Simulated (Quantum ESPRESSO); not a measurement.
# E(M) of NaVF3

Aim: the energy of NaVF3 as a function of the total spin moment of its primitive cell.

Program: Quantum ESPRESSO 7.5. Level of theory: PBE with U = 3.2 eV on V d (ortho-atomic projectors); plane waves with GBRV 1.5 PBE potentials, no spin-orbit coupling. Results are calculated unless marked as measured.

### Step 1. Starting point

The structure is cubic, space group Pm-3m (No. 221). The conventional cell has a = 4.168 Å, b = 4.168 Å, c = 4.168 Å, α = 90.00°, β = 90.00°, γ = 90.00°. Nearest to Na lie 12 F at 2.95 Å. V has 6 F at 2.08 Å nearest. F has 2 V at 2.08 Å nearest. Farther neighbours and most contacts between anions are not listed.

The cell comes from Materials Project 2023-11-01, a database of computed structures, and need not be the stable phase.

### Step 2. The free run

File pw.in:

```
&CONTROL
  calculation = 'scf'
  prefix = 'pwscf'
  outdir = './tmp'
  pseudo_dir = './pseudo'
  disk_io = 'nowf'
/
&SYSTEM
  ibrav = 0
  nat = 5
  ntyp = 3
  ecutwfc = 40
  ecutrho = 280
  nbnd = 32
  occupations = 'smearing'
  smearing = 'fd'
  degauss = 0.00999582
  nspin = 2
  starting_magnetization(1) = 0
  starting_magnetization(2) = 0.1538
  starting_magnetization(3) = 0
/
&ELECTRONS
  conv_thr = 1d-08
  electron_maxstep = 150
  mixing_beta = 0.3
/
ATOMIC_SPECIES
Na     22.9898 na_pbe_v1.5.uspp.F.UPF
V      50.9415 v_pbe_v1.4.uspp.F.UPF
F      18.9984 f_pbe_v1.4.uspp.F.UPF
CELL_PARAMETERS angstrom
   4.1678370000    0.0000000000    0.0000000000
   0.0000000000    4.1678370000    0.0000000000
   0.0000000000    0.0000000000    4.1678370000
ATOMIC_POSITIONS crystal
Na      0.0000000000    0.0000000000    0.0000000000
V       0.5000000000    0.5000000000    0.5000000000
F       0.0000000000    0.5000000000    0.5000000000
F       0.5000000000    0.0000000000    0.5000000000
F       0.5000000000    0.5000000000    0.0000000000
K_POINTS automatic
6 6 6 0 0 0
HUBBARD {ortho-atomic}
U V-3d 3.2000
```

Launch:

```console
OMP_NUM_THREADS=1 mpirun -n 2 pw.x -nk 2 -in pw.in > pw.out
```

The log of the run:

```text
Program PWSCF v.7.5 starts

     Message from routine setup:
     using ibrav=0 with symmetry is DISCOURAGED, use correct ibrav instead

     K-points division:     npool     =       2
     Subspace diagonalization in iterative solution of the eigenvalue problem:

     G-vector sticks info
     --------------------
     sticks:   dense  smooth     PW     G-vecs:    dense   smooth      PW
     Sum        1369     793    241                38497    16831    2897

     Using Slab Decomposition

     bravais-lattice index     =            0
     lattice parameter (alat)  =       7.8761  a.u.
     unit-cell volume          =     488.5722 (a.u.)^3
     number of atoms/cell      =            5
     number of atomic types    =            3
     number of electrons       =        43.00
     number of Kohn-Sham states=           32
     kinetic-energy cutoff     =      40.0000  Ry
     charge density cutoff     =     280.0000  Ry
     scf convergence threshold =      1.0E-08
     mixing beta               =       0.3000
     number of iterations used =            8  plain     mixing
     Exchange-correlation=  SLA  PW   PBX  PBC
                           (   1   4   3   4   0   0   0)
     Hubbard projectors: ortho-atomic
     Hubbard parameters of DFT+U (Dudarev formulation) in eV:
     U(V-3d) =  3.2000

     Internal variables: lda_plus_u =T, lda_plus_u_kind = 0

     Internal variables: orbital_resolved =F, hub_pot_fix =F, apply_U = F

     celldm(1)=   7.876070  celldm(2)=   0.000000  celldm(3)=   0.000000
     celldm(4)=   0.000000  celldm(5)=   0.000000  celldm(6)=   0.000000

     crystal axes: (cart. coord. in units of alat)
               a(1) = (   1.000000   0.000000   0.000000 )
               a(2) = (   0.000000   1.000000   0.000000 )
               a(3) = (   0.000000   0.000000   1.000000 )

     reciprocal axes: (cart. coord. in units 2 pi/alat)
               b(1) = (  1.000000  0.000000  0.000000 )
               b(2) = (  0.000000  1.000000  0.000000 )
               b(3) = (  0.000000  0.000000  1.000000 )

     PseudoPot. # 1 for Na read from file:
     na_pbe_v1.5.uspp.F.UPF
     Pseudo is Ultrasoft, Zval =  9.0
     Generated by new atomic code, or converted to UPF format
     Using radial grid of  819 points,  5 beta functions with:
                l(1) =   0
                l(2) =   0
                l(3) =   1
                l(4) =   1
                l(5) =   2
     Q(r) pseudized with  8 coefficients,  rinner =    1.250   1.250   1.250
                                                       1.250   1.250

     PseudoPot. # 2 for V  read from file:
     v_pbe_v1.4.uspp.F.UPF
     Pseudo is Ultrasoft + core correction, Zval = 13.0
     Generated by new atomic code, or converted to UPF format
     Using radial grid of  853 points,  6 beta functions with:
                l(1) =   0
                l(2) =   0
                l(3) =   1
                l(4) =   1
                l(5) =   2
                l(6) =   2
     Q(r) pseudized with  8 coefficients,  rinner =    1.100   1.100   1.100
                                                       1.100   1.100

     PseudoPot. # 3 for F  read from file:
     f_pbe_v1.4.uspp.F.UPF
     Pseudo is Ultrasoft, Zval =  7.0
     Generated by new atomic code, or converted to UPF format
     Using radial grid of  799 points,  4 beta functions with:
                l(1) =   0
                l(2) =   0
                l(3) =   1
                l(4) =   1
     Q(r) pseudized with  8 coefficients,  rinner =    0.950   0.950   0.950

     atomic species   valence    mass     pseudopotential
     Na                9.00    22.98980     Na( 1.00)
     V                13.00    50.94150     V ( 1.00)
     F                 7.00    18.99840     F ( 1.00)

     Starting magnetic structure
     atomic species   magnetization
     Na              0.000
     V               0.154
     F               0.000

     48 Sym. Ops., with inversion, found

   Cartesian axes

     site n.     atom                  positions (alat units)
         1        Na     tau(   1) = (   0.0000000   0.0000000   0.0000000  )
         2        V      tau(   2) = (   0.5000000   0.5000000   0.5000000  )
         3        F      tau(   3) = (   0.0000000   0.5000000   0.5000000  )
         4        F      tau(   4) = (   0.5000000   0.0000000   0.5000000  )
         5        F      tau(   5) = (   0.5000000   0.5000000   0.0000000  )

     number of k points=    20  Fermi-Dirac smearing, width (Ry)=  0.0100
                       cart. coord. in units 2pi/alat
        k(    1) = (   0.0000000   0.0000000   0.0000000), wk =   0.0046296
        k(    2) = (   0.0000000   0.0000000   0.1666667), wk =   0.0277778
        k(    3) = (   0.0000000   0.0000000   0.3333333), wk =   0.0277778
        k(    4) = (   0.0000000   0.0000000  -0.5000000), wk =   0.0138889
        k(    5) = (   0.0000000   0.1666667   0.1666667), wk =   0.0555556
        [... 15 further k-points ...]

     Dense  grid:    38497 G-vectors     FFT dimensions: (  45,  45,  45)

     Smooth grid:    16831 G-vectors     FFT dimensions: (  32,  32,  32)

     Check: negative core charge=   -0.000001
     Generating pointlists ...
     new r_m :   0.2917 (alat units)  2.2973 (a.u.) for type    1
     new r_m :   0.2063 (alat units)  1.6244 (a.u.) for type    2
     new r_m :   0.2063 (alat units)  1.6244 (a.u.) for type    3

     Initial potential from superposition of free atoms

     starting charge      42.9925, renormalised to      43.0000

     STARTING HUBBARD OCCUPATIONS:

     =================== HUBBARD OCCUPATIONS ===================
     ------------------------ ATOM    2 ------------------------
     Tr[ns(  2)] (up, down, total) =   3.00000  0.00000  3.00000
     Atomic magnetic moment for atom   2 =   3.00000
     [... lines left out ...]
     Number of occupied Hubbard levels =    3.0000

     Atomic wfc used for Hubbard projectors are orthogonalized

     Starting wfcs are   27 randomized atomic wfcs +    5 random wfcs

     Self-consistent Calculation

     iteration #  1     ecut=    40.00 Ry     beta= 0.30
     Davidson diagonalization with overlap
     ethr =  1.00E-02,  avg # of iterations =  5.4

     =================== HUBBARD OCCUPATIONS ===================
     ------------------------ ATOM    2 ------------------------
     Tr[ns(  2)] (up, down, total) =   3.22689  0.23675  3.46363
     Atomic magnetic moment for atom   2 =   2.99014
     [... lines left out ...]
     Number of occupied Hubbard levels =    3.4636

     total energy              =    -386.54952574 Ry
     estimated scf accuracy    <       0.51218216 Ry

     total magnetization       =     3.00 Bohr mag/cell
     absolute magnetization    =     3.07 Bohr mag/cell

     iteration #  2     ecut=    40.00 Ry     beta= 0.30
     Davidson diagonalization with overlap
     ethr =  1.19E-03,  avg # of iterations =  2.1

     negative rho (up, down):  0.000E+00 1.244E-03

     total energy              =    -386.63510295 Ry
     estimated scf accuracy    <       0.07973765 Ry

     total magnetization       =     3.00 Bohr mag/cell
     absolute magnetization    =     3.04 Bohr mag/cell

     iteration #  3     ecut=    40.00 Ry     beta= 0.30
     Davidson diagonalization with overlap
     ethr =  1.85E-04,  avg # of iterations =  3.3

     negative rho (up, down):  0.000E+00 3.338E-03

     total energy              =    -386.64927333 Ry
     estimated scf accuracy    <       0.02333984 Ry

     total magnetization       =     3.00 Bohr mag/cell
     absolute magnetization    =     3.05 Bohr mag/cell

     [... further iterations left out ...]

     iteration #  7     ecut=    40.00 Ry     beta= 0.30
     Davidson diagonalization with overlap
     ethr =  7.60E-08,  avg # of iterations =  2.0

     negative rho (up, down):  0.000E+00 4.023E-03

     total energy              =    -386.65183438 Ry
     estimated scf accuracy    <       0.00000197 Ry

     total magnetization       =     3.00 Bohr mag/cell
     absolute magnetization    =     3.05 Bohr mag/cell

     iteration #  8     ecut=    40.00 Ry     beta= 0.30
     Davidson diagonalization with overlap
     ethr =  4.58E-09,  avg # of iterations =  2.0

     negative rho (up, down):  0.000E+00 4.025E-03

     total energy              =    -386.65183562 Ry
     estimated scf accuracy    <       0.00000160 Ry

     total magnetization       =     3.00 Bohr mag/cell
     absolute magnetization    =     3.05 Bohr mag/cell

     iteration #  9     ecut=    40.00 Ry     beta= 0.30
     Davidson diagonalization with overlap
     ethr =  3.71E-09,  avg # of iterations =  2.1

     negative rho (up, down):  0.000E+00 4.025E-03

     total energy              =    -386.65183616 Ry
     estimated scf accuracy    <       0.00000005 Ry

     total magnetization       =     3.00 Bohr mag/cell
     absolute magnetization    =     3.05 Bohr mag/cell

     iteration # 10     ecut=    40.00 Ry     beta= 0.30
     Davidson diagonalization with overlap
     ethr =  1.27E-10,  avg # of iterations =  2.3

     negative rho (up, down):  0.000E+00 4.024E-03

     Magnetic moment per site  (integrated on atomic sphere of radius R)
     atom   1 (R=0.292)  charge=  8.0489  magn=  0.0016
     atom   2 (R=0.206)  charge= 10.1679  magn=  2.2587
     atom   3 (R=0.206)  charge=  6.6743  magn=  0.0229
     atom   4 (R=0.206)  charge=  6.6743  magn=  0.0229
     atom   5 (R=0.206)  charge=  6.6743  magn=  0.0229

     End of self-consistent calculation

     =================== HUBBARD OCCUPATIONS ===================
     ------------------------ ATOM    2 ------------------------
     Tr[ns(  2)] (up, down, total) =   3.21167  0.29179  3.50346
     Atomic magnetic moment for atom   2 =   2.91988
     [... lines left out ...]
     Number of occupied Hubbard levels =    3.5035

     [... lines left out ...]
     the Fermi energy is     6.5334 ev

!    total energy              =    -386.65183649 Ry
     estimated scf accuracy    <          5.5E-09 Ry
     smearing contrib. (-TS)   =      -0.00012776 Ry
     internal energy E=F+TS    =    -386.65170873 Ry

     The total energy is F=E-TS. E is the sum of the following terms:
     one-electron contribution =    -236.98850096 Ry
     hartree contribution      =     135.92006526 Ry
     xc contribution           =     -62.44469736 Ry
     ewald contribution        =    -223.19424801 Ry
     Hubbard energy            =       0.05567234 Ry

     total magnetization       =     3.00 Bohr mag/cell
     absolute magnetization    =     3.05 Bohr mag/cell

     convergence has been achieved in  10 iterations

=------------------------------------------------------------------------------=
   JOB DONE.
=------------------------------------------------------------------------------=
```

Elapsed: 16 s, on 2 MPI ranks of Arm Neoverse V2, shared host; peak memory 0.32 GiB; 32 s of CPU time.

Spin moment in the atom's sphere by atom:

```
atom  spin moment in the atom's sphere (μB)
 Na1                                   0.00
  V2                                   2.26
  F3                                   0.02
  F4                                   0.02
  F5                                   0.02
```

This step gave:

| Item | Value |
| --- | --- |
| smearing term TS | 0.001738 eV |
| magnetization | 3 μB |
| absolute magnetization | 3.047 μB |
| final state | ferromagnetic |

### Step 3. Moment fixed at 0 μB

The two spin channels are filled to separate Fermi energies, so that the total moment meets the target. Half of the up one less the down one is the slope dE/dM.

pw.in, as its differences from that of step 2:

```diff
@@ -13,3 +13,3 @@
   ecutrho = 280
-  nbnd = 32
+  nbnd = 33
   occupations = 'smearing'
@@ -19,4 +19,5 @@
   starting_magnetization(1) = 0
-  starting_magnetization(2) = 0.1538
+  starting_magnetization(2) = 0.0077
   starting_magnetization(3) = 0
+  tot_magnetization = 0
 /
```

The log of the run:

```text
     [... lines left out ...]
Program PWSCF v.7.5 starts
     [... lines left out ...]
     number of atoms/cell      =            5
     [... lines left out ...]
     number of electrons       =        43.00 (up:  21.50, down:  21.50)
     number of Kohn-Sham states=           33
     kinetic-energy cutoff     =      40.0000  Ry
     charge density cutoff     =     280.0000  Ry
     scf convergence threshold =      1.0E-08
     [... lines left out ...]
     48 Sym. Ops., with inversion, found
     [... lines left out ...]
     number of k points=    20  Fermi-Dirac smearing, width (Ry)=  0.0100
     [... lines left out ...]
     iteration # 12     ecut=    40.00 Ry     beta= 0.30
     [... lines left out ...]
     Magnetic moment per site  (integrated on atomic sphere of radius R)
     atom   1 (R=0.292)  charge=  8.0628  magn= -0.0000
     atom   2 (R=0.206)  charge= 10.1202  magn=  0.0000
     atom   3 (R=0.206)  charge=  6.6561  magn= -0.0000
     atom   4 (R=0.206)  charge=  6.6561  magn= -0.0000
     atom   5 (R=0.206)  charge=  6.6561  magn= -0.0000
     [... lines left out ...]
     Tr[ns(  2)] (up, down, total) =   1.78330  1.78329  3.56659
     [... lines left out ...]
     the spin up/dw Fermi energies are     7.4121    7.4122 ev
!    total energy              =    -386.39473991 Ry
     estimated scf accuracy    <          4.3E-09 Ry
     smearing contrib. (-TS)   =      -0.02903379 Ry
     [... lines left out ...]
     total magnetization       =     0.00 Bohr mag/cell
     absolute magnetization    =     0.00 Bohr mag/cell
     convergence has been achieved in  12 iterations
```

It took 18 s on 2 MPI ranks; peak memory 0.37 GiB.

Numbers from this step:

| Item | Value |
| --- | --- |
| magnetization | 0 μB |
| absolute magnetization | 0 μB |
| half the difference of the two Fermi energies | 0 meV |
| largest moment | 0 μB |

[end of part 1 of 2]

[Logs and program files are shortened in this print: banners, set-up blocks, solver, clock and traceback lines can be left out without a mark of their own.]

[Logs are printed without paths, hosts, clocks, repeated set-up lines and the standing remarks that a program may print on its own settings, such as how far it seeks lower states.]

[Hosts, paths, dates, database ids (printed as entryN), source tags and the programs' standing remarks are cut or masked in the printed files.]

[Where a cell is said to come from a database of computed structures, the database is the Materials Project.]
